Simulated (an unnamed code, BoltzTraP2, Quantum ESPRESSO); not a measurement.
# Quantum ESPRESSO and the unnamed code on the carriers of LaN, part 4 of 5

Aim: do two plane-wave programs agree on the gap, masses and deformation potentials of LaN?

Quantum ESPRESSO 7.5 and the unnamed code; DFT LDA, scalar-relativistic, plane waves, GBRV ultrasoft pseudopotentials (the session's first sound run).

So far, gap (eV): step 4 (effective masses, Quantum ESPRESSO) 1.17. Also electron density-of-states mass at 300 K (m_e): step 5 (transport from the interpolated bands, Quantum ESPRESSO) 0.662.

**7. Zone-centre phonons and dielectric response, Quantum ESPRESSO**

The response to fields and displacements at Γ gives ε∞, the Born charges and the optical modes.

This step: DFT LDA, scalar-relativistic, plane waves, GBRV ultrasoft pseudopotentials (Quantum ESPRESSO 7.5).

ph.in

```
phonons
&inputph
   prefix = 'x'
   outdir = './tmp'
   fildyn = 'g.dyn'
   tr2_ph = 1.0d-16
   epsil = .true.
/
0.000000000 0.000000000 0.000000000
```

scf.in

```
&control
   calculation = 'scf'
   prefix = 'x'
   outdir = './tmp'
   pseudo_dir = './pseudo'
   tprnfor = .true.
   tstress = .true.
/
&system
   ibrav = 0
   nat = 4
   ntyp = 2
   ecutwfc = 45.0
   ecutrho = 270.0
   occupations = 'fixed'
   nbnd = 18
/
&electrons
   conv_thr = 1.0d-12
   mixing_beta = 0.7
   electron_maxstep = 100
/
ATOMIC_SPECIES
 La    138.9055  La.upf
 N      14.0070  N.upf
CELL_PARAMETERS angstrom
     4.359285046    0.000000000    0.000000000
     0.000000000    4.359285046    0.000000000
     0.000000000    0.000000000    3.550002041
ATOMIC_POSITIONS crystal
 La     0.500000000   0.000000000   0.284665445
 La     0.000000000   0.500000000   0.715334555
 N      0.500000000   0.500000000   0.000000000
 N      0.000000000   0.000000000   0.000000000
K_POINTS automatic
 6 6 6 0 0 0
```

The run is started by

```console
> OMP_NUM_THREADS=1 mpirun -n 4 ph.x -nk 4 -in ph.in > ph.out
```

What it wrote:

```text
[banner, memory and clock lines left out]
Program PHONON v.7.5

     ./tmp/x.save/

     IMPORTANT: XC functional enforced from input :
     Exchange-correlation= PZ
                           (   1   1   0   0   0   0   0)
     Any further DFT definition will be discarded
     Please, verify this is what you really want

     G-vector sticks info

     Check: negative core charge=   -0.000002

     negative rho (up, down):  1.027E-01 0.000E+00
     Reading collected, re-writing distributed wavefunctions in ./tmp/

     Number and degeneracy of irreps per q-point
       N         xq(1)         xq(2)         xq(3)   N irreps
       1   0.000000000   0.000000000   0.000000000       8
        1   1   2   2   1   1   2   2

     Calculation of q =    0.0000000   0.0000000   0.0000000

     phonons

     bravais-lattice index     =            0
     lattice parameter (alat)  =       8.2379  a.u.
     unit-cell volume          =     455.2561 (a.u.)^3
     number of atoms/cell      =            4
     number of atomic types    =            2
     kinetic-energy cut-off    =      45.0000  Ry
     charge density cut-off    =     270.0000  Ry
     convergence threshold     =      1.0E-16
     beta                      =       0.7000
     number of iterations used =            4
     Exchange-correlation= PZ
                           (   1   1   0   0   0   0   0)

     celldm(1)=    8.23785  celldm(2)=    0.00000  celldm(3)=    0.00000
     celldm(4)=    0.00000  celldm(5)=    0.00000  celldm(6)=    0.00000

     crystal axes: (cart. coord. in units of alat)
               a(1) = (  1.0000  0.0000  0.0000 )
               a(2) = (  0.0000  1.0000  0.0000 )
               a(3) = (  0.0000  0.0000  0.8144 )

     reciprocal axes: (cart. coord. in units 2 pi/alat)
               b(1) = (  1.0000  0.0000  0.0000 )
               b(2) = (  0.0000  1.0000  0.0000 )
               b(3) = (  0.0000  0.0000  1.2280 )

     Atoms inside the unit cell:

     Cartesian axes

     site n.  atom      mass           positions (alat units)
        1  La    138.9055   tau(    1) = (    0.50000    0.00000    0.23182  )
        2  La    138.9055   tau(    2) = (    0.00000    0.50000    0.58254  )
        3  N      14.0070   tau(    3) = (    0.50000    0.50000    0.00000  )
        4  N      14.0070   tau(    4) = (    0.00000    0.00000    0.00000  )

     Computing dynamical matrix for
                    q = (   0.0000000   0.0000000   0.0000000 )

     17 Sym.Ops. (with q -> -q+G )

     G cutoff =  464.1222  (  34155 G-vectors)     FFT grid: ( 48, 48, 36)
     G cutoff =  309.4148  (  18601 G-vectors)  smooth grid: ( 36, 36, 30)
     number of k points=    40
                       cart. coord. in units 2pi/alat
        k(    1) = (   0.0000000   0.0000000   0.0000000), wk =   0.0092593
        k(    2) = (   0.0000000   0.0000000   0.2046612), wk =   0.0185185
        k(    3) = (   0.0000000   0.0000000   0.4093223), wk =   0.0185185
        k(    4) = (   0.0000000   0.0000000  -0.6139835), wk =   0.0092593
        k(    5) = (   0.0000000   0.1666667   0.0000000), wk =   0.0370370
        k(    6) = (   0.0000000   0.1666667   0.2046612), wk =   0.0740741
        k(    7) = (   0.0000000   0.1666667   0.4093223), wk =   0.0740741
        k(    8) = (   0.0000000   0.1666667  -0.6139835), wk =   0.0370370
        k(    9) = (   0.0000000   0.3333333   0.0000000), wk =   0.0370370
        k(   10) = (   0.0000000   0.3333333   0.2046612), wk =   0.0740741
        k(   11) = (   0.0000000   0.3333333   0.4093223), wk =   0.0740741
        k(   12) = (   0.0000000   0.3333333  -0.6139835), wk =   0.0370370
        k(   13) = (   0.0000000  -0.5000000   0.0000000), wk =   0.0185185
        k(   14) = (   0.0000000  -0.5000000   0.2046612), wk =   0.0370370
        k(   15) = (   0.0000000  -0.5000000   0.4093223), wk =   0.0370370
        k(   16) = (   0.0000000  -0.5000000  -0.6139835), wk =   0.0185185
[...]
k(   33) = (   0.3333333  -0.5000000   0.0000000), wk =   0.0370370
        k(   34) = (   0.3333333  -0.5000000   0.2046612), wk =   0.0740741
        k(   35) = (   0.3333333  -0.5000000   0.4093223), wk =   0.0740741
        k(   36) = (   0.3333333  -0.5000000  -0.6139835), wk =   0.0370370
        k(   37) = (  -0.5000000  -0.5000000   0.0000000), wk =   0.0092593
        k(   38) = (  -0.5000000  -0.5000000   0.2046612), wk =   0.0185185
        k(   39) = (  -0.5000000  -0.5000000   0.4093223), wk =   0.0185185
        k(   40) = (  -0.5000000  -0.5000000  -0.6139835), wk =   0.0092593

     PseudoPot. # 1 for La read from file:
     ./pseudo/La.upf
     Pseudo is Ultrasoft + core correction, Zval = 11.0
     Using radial grid of  995 points,  8 beta functions with:
                l(1) =   0
                l(2) =   0
                l(3) =   1
                l(4) =   1
                l(5) =   2
                l(6) =   2
                l(7) =   3
                l(8) =   3
     Q(r) pseudized with  8 coefficients,  rinner =    1.700   1.700   1.700
                                                       1.700   1.700   1.700
                                                       1.700

     PseudoPot. # 2 for N  read from file:
     ./pseudo/N.upf
     Pseudo is Ultrasoft + core correction, Zval =  5.0
     Using radial grid of  729 points,  4 beta functions with:
                l(1) =   0
                l(2) =   0
                l(3) =   1
                l(4) =   1
     Q(r) pseudized with  8 coefficients,  rinner =    0.900   0.900   0.900

     Mode symmetry, D_4h(4/mmm) point group:

     Electric field:
     Dielectric constant
     Born effective charges as d Force / d E

     Atomic displacements:
     There are    8 irreducible representations

     Representation     1      1 modes -  To be done

     Representation     2      1 modes -  To be done

     Representation     3      2 modes -  To be done

     Representation     4      2 modes -  To be done

     Representation     5      1 modes -  To be done

     Representation     6      1 modes -  To be done

     Representation     7      2 modes -  To be done

     Representation     8      2 modes -  To be done

     Alpha used in Ewald sum =   2.5000

     negative rho (up, down):  1.027E-01 0.000E+00

     Electric Fields Calculation

      thresh= 1.000E-02 alpha_mix =  0.700 |ddv_scf|^2 =  1.420E-07

      thresh= 3.769E-05 alpha_mix =  0.700 |ddv_scf|^2 =  5.663E-08

      thresh= 2.380E-05 alpha_mix =  0.700 |ddv_scf|^2 =  3.905E-09

      thresh= 6.249E-06 alpha_mix =  0.700 |ddv_scf|^2 =  2.028E-11

      thresh= 4.504E-07 alpha_mix =  0.700 |ddv_scf|^2 =  7.635E-13

[...]
Ez  (        0.00000        0.00000       -2.86349 )
           atom    4  N     Mean Z*:       -4.14551
      Ex  (       -4.78652        0.00000        0.00000 )
      Ey  (        0.00000       -4.78652        0.00000 )
      Ez  (        0.00000        0.00000       -2.86349 )

          Effective charges Sum: Mean:       -0.02284
             -0.03390        0.00000        0.00000
              0.00000       -0.03390        0.00000
              0.00000        0.00000       -0.00074

          Effective charges (d Force / dE) in cartesian axis with asr applied:
           atom    1  La    Mean Z*:        4.13980
      E*x (        4.77804        0.00000        0.00000 )
      E*y (        0.00000        4.77804        0.00000 )
      E*z (        0.00000        0.00000        2.86331 )
           atom    2  La    Mean Z*:        4.13980
      E*x (        4.77804       -0.00000        0.00000 )
      E*y (        0.00000        4.77804        0.00000 )
      E*z (        0.00000        0.00000        2.86331 )
           atom    3  N     Mean Z*:       -4.13980
      E*x (       -4.77804       -0.00000        0.00000 )
      E*y (       -0.00000       -4.77804        0.00000 )
      E*z (        0.00000        0.00000       -2.86331 )
           atom    4  N     Mean Z*:       -4.13980
      E*x (       -4.77804       -0.00000        0.00000 )
      E*y (       -0.00000       -4.77804        0.00000 )
      E*z (        0.00000        0.00000       -2.86331 )

     Representation #   1 mode #   1

     Self-consistent Calculation

      thresh= 1.000E-02 alpha_mix =  0.700 |ddv_scf|^2 =  3.735E-06

      thresh= 1.933E-04 alpha_mix =  0.700 |ddv_scf|^2 =  5.244E-06

      thresh= 2.290E-04 alpha_mix =  0.700 |ddv_scf|^2 =  9.152E-07

      thresh= 9.567E-05 alpha_mix =  0.700 |ddv_scf|^2 =  2.015E-09

      thresh= 4.489E-06 alpha_mix =  0.700 |ddv_scf|^2 =  1.436E-10

      thresh= 1.198E-06 alpha_mix =  0.700 |ddv_scf|^2 =  8.149E-13

      thresh= 9.027E-08 alpha_mix =  0.700 |ddv_scf|^2 =  1.894E-13

      thresh= 4.352E-08 alpha_mix =  0.700 |ddv_scf|^2 =  2.895E-16

[...]
End of self-consistent calculation

     Convergence has been achieved

     Representation #   2 mode #   2

     Self-consistent Calculation

[...]
End of self-consistent calculation

     Convergence has been achieved

     Representation #   3 modes #   3   4

     Self-consistent Calculation

[...]
End of self-consistent calculation

     Convergence has been achieved

     Representation #   4 modes #   5   6

     Self-consistent Calculation

[...]
End of self-consistent calculation

     Convergence has been achieved

     Representation #   5 mode #   7

     Self-consistent Calculation

[...]
End of self-consistent calculation

     Convergence has been achieved

     Representation #   6 mode #   8

     Self-consistent Calculation

[...]
End of self-consistent calculation

     Convergence has been achieved

     Representation #   7 modes #   9  10

     Self-consistent Calculation

[...]
thresh= 1.301E-09 alpha_mix =  0.700 |ddv_scf|^2 =  4.039E-19

     End of self-consistent calculation

     Convergence has been achieved

     Representation #   8 modes #  11  12

     Self-consistent Calculation

      thresh= 1.000E-02 alpha_mix =  0.700 |ddv_scf|^2 =  3.691E-07

      thresh= 6.076E-05 alpha_mix =  0.700 |ddv_scf|^2 =  4.448E-08

      thresh= 2.109E-05 alpha_mix =  0.700 |ddv_scf|^2 =  8.122E-10

      thresh= 2.850E-06 alpha_mix =  0.700 |ddv_scf|^2 =  1.767E-12

      thresh= 1.329E-07 alpha_mix =  0.700 |ddv_scf|^2 =  5.866E-14

      thresh= 2.422E-08 alpha_mix =  0.700 |ddv_scf|^2 =  3.319E-16

      thresh= 1.822E-09 alpha_mix =  0.700 |ddv_scf|^2 =  8.556E-18

     End of self-consistent calculation

     Convergence has been achieved

     Number of q in the star =    1
     List of q in the star:
          1   0.000000000   0.000000000   0.000000000

          Dielectric constant in cartesian axis

          (      11.048677490       0.000000000       0.000000000 )
          (       0.000000000      11.048677490       0.000000000 )
          (       0.000000000       0.000000000       8.197237561 )

          Effective charges (d Force / dE) in cartesian axis without acoustic sum rule applied (asr)

           atom    1  La    Mean Z*:        4.13409
      Ex  (        4.76957        0.00000        0.00000 )
      Ey  (        0.00000        4.76957        0.00000 )
      Ez  (        0.00000        0.00000        2.86312 )
           atom    2  La    Mean Z*:        4.13409
      Ex  (        4.76957        0.00000        0.00000 )
      Ey  (        0.00000        4.76957        0.00000 )
      Ez  (        0.00000        0.00000        2.86312 )
           atom    3  N     Mean Z*:       -4.14551
      Ex  (       -4.78652        0.00000        0.00000 )
      Ey  (        0.00000       -4.78652        0.00000 )
      Ez  (        0.00000        0.00000       -2.86349 )
           atom    4  N     Mean Z*:       -4.14551
      Ex  (       -4.78652        0.00000        0.00000 )
      Ey  (        0.00000       -4.78652        0.00000 )
      Ez  (        0.00000        0.00000       -2.86349 )

          Effective charges Sum: Mean:       -0.02284
             -0.03390        0.00000        0.00000
              0.00000       -0.03390        0.00000
              0.00000        0.00000       -0.00074

          Effective charges (d Force / dE) in cartesian axis with asr applied:
           atom    1  La    Mean Z*:        4.13980
      E*x (        4.77804        0.00000        0.00000 )
      E*y (        0.00000        4.77804        0.00000 )
      E*z (        0.00000        0.00000        2.86331 )
           atom    2  La    Mean Z*:        4.13980
      E*x (        4.77804       -0.00000        0.00000 )
      E*y (        0.00000        4.77804        0.00000 )
      E*z (        0.00000        0.00000        2.86331 )
           atom    3  N     Mean Z*:       -4.13980
      E*x (       -4.77804       -0.00000        0.00000 )
      E*y (       -0.00000       -4.77804        0.00000 )
      E*z (        0.00000        0.00000       -2.86331 )
           atom    4  N     Mean Z*:       -4.13980
      E*x (       -4.77804       -0.00000        0.00000 )
      E*y (       -0.00000       -4.77804        0.00000 )
      E*z (        0.00000        0.00000       -2.86331 )

     Diagonalizing the dynamical matrix

     q = (    0.000000000   0.000000000   0.000000000 )

 **************************************************************************
     freq (    1) =      -0.170116 [THz] =      -5.674472 [cm-1]
     freq (    2) =      -0.170116 [THz] =      -5.674472 [cm-1]
     freq (    3) =      -0.165889 [THz] =      -5.533477 [cm-1]
     freq (    4) =       4.751946 [THz] =     158.507844 [cm-1]
     freq (    5) =       4.751946 [THz] =     158.507844 [cm-1]
     freq (    6) =       4.855683 [THz] =     161.968139 [cm-1]
     freq (    7) =       7.246059 [THz] =     241.702509 [cm-1]
     freq (    8) =       8.389294 [THz] =     279.836731 [cm-1]
     freq (    9) =       8.389294 [THz] =     279.836731 [cm-1]
     freq (   10) =      10.388312 [THz] =     346.516801 [cm-1]
     freq (   11) =      12.987859 [THz] =     433.228338 [cm-1]
     freq (   12) =      12.987859 [THz] =     433.228338 [cm-1]
 **************************************************************************

     Mode symmetry, D_4h(4/mmm) point group:

     freq (   1-   2) =         -5.7  [cm-1]   --> E_u  X_5' M_5'  I
     freq (   3-   3) =         -5.5  [cm-1]   --> A_2u X_4' M_4'  I
     freq (   4-   5) =        158.5  [cm-1]   --> E_g  X_5  M_5   R
     freq (   6-   6) =        162.0  [cm-1]   --> A_1g X_1  M_1   R
     freq (   7-   7) =        241.7  [cm-1]   --> B_1g X_2  M_2   R
     freq (   8-   9) =        279.8  [cm-1]   --> E_u  X_5' M_5'  I
     freq (  10-  10) =        346.5  [cm-1]   --> A_2u X_4' M_4'  I
     freq (  11-  12) =        433.2  [cm-1]   --> E_g  X_5  M_5   R
```

ε∞:

```
11.05  0.00  0.00
 0.00 11.05  0.00
 0.00  0.00  8.20
```

Born charge (rows field, columns displacement), before the sum rule (e), principal values of the symmetric part by kind of site:

```tsv
atom	atoms with these values	low	middle	high	mean
La1	2	2.86	4.77	4.77	4.13
N3	2	-4.79	-4.79	-2.86	-4.15
```

In full for N3:

```
-4.79  0.00  0.00
 0.00 -4.79  0.00
 0.00  0.00 -2.86
```

Normalised displacements of the dynamical-matrix file; no sum rule. The modes at Γ (shares of kinetic energy by element, %) (negative means imaginary):

```tsv
mode	frequency (cm⁻¹)	symmetry	La %	N %
1	-5.7	E_u X_5' M_5' I	91	9
2	-5.7	E_u X_5' M_5' I	91	9
3	-5.5	A_2u X_4' M_4' I	91	9
4	158.5	E_g X_5 M_5 R	100	0
5	158.5	E_g X_5 M_5 R	100	0
6	162.0	A_1g X_1 M_1 R	100	0
7	241.7	B_1g X_2 M_2 R	0	100
8	279.8	E_u X_5' M_5' I	9	91
9	279.8	E_u X_5' M_5' I	9	91
10	346.5	A_2u X_4' M_4' I	9	91
11	433.2	E_g X_5 M_5 R	0	100
12	433.2	E_g X_5 M_5 R	0	100
```

Displacements in mode 5 (158.5 cm⁻¹), the largest set to 1:
```
La1  1.00  0.02  0.00
La2 -1.00 -0.02  0.00
N3   0.01  0.00  0.00
N4  -0.01  0.00  0.00
```

Displacements in mode 12 (433.2 cm⁻¹), the largest set to 1:
```
La1  0.00  0.00  0.00
La2  0.00  0.00  0.00
N3  -1.00  0.09  0.00
N4   1.00 -0.09  0.00
```

The principal values of the ε∞ are 8.20, 11.05 and 11.05. Mean Born charge (rows field, columns displacement), before the sum rule: La1 4.13, N3 -4.15 e.

(Continued in part 5 of 5.)

[Launcher and loader lines and one remark on files are left out of these logs.]

[Logs are printed without paths, hosts, clocks, repeated set-up lines and the standing remarks that a program may print on its own settings, such as how far it seeks lower states.]

[Hosts, paths, dates, database ids (printed as entryN), source tags and the programs' standing remarks are cut or masked in the printed files.]
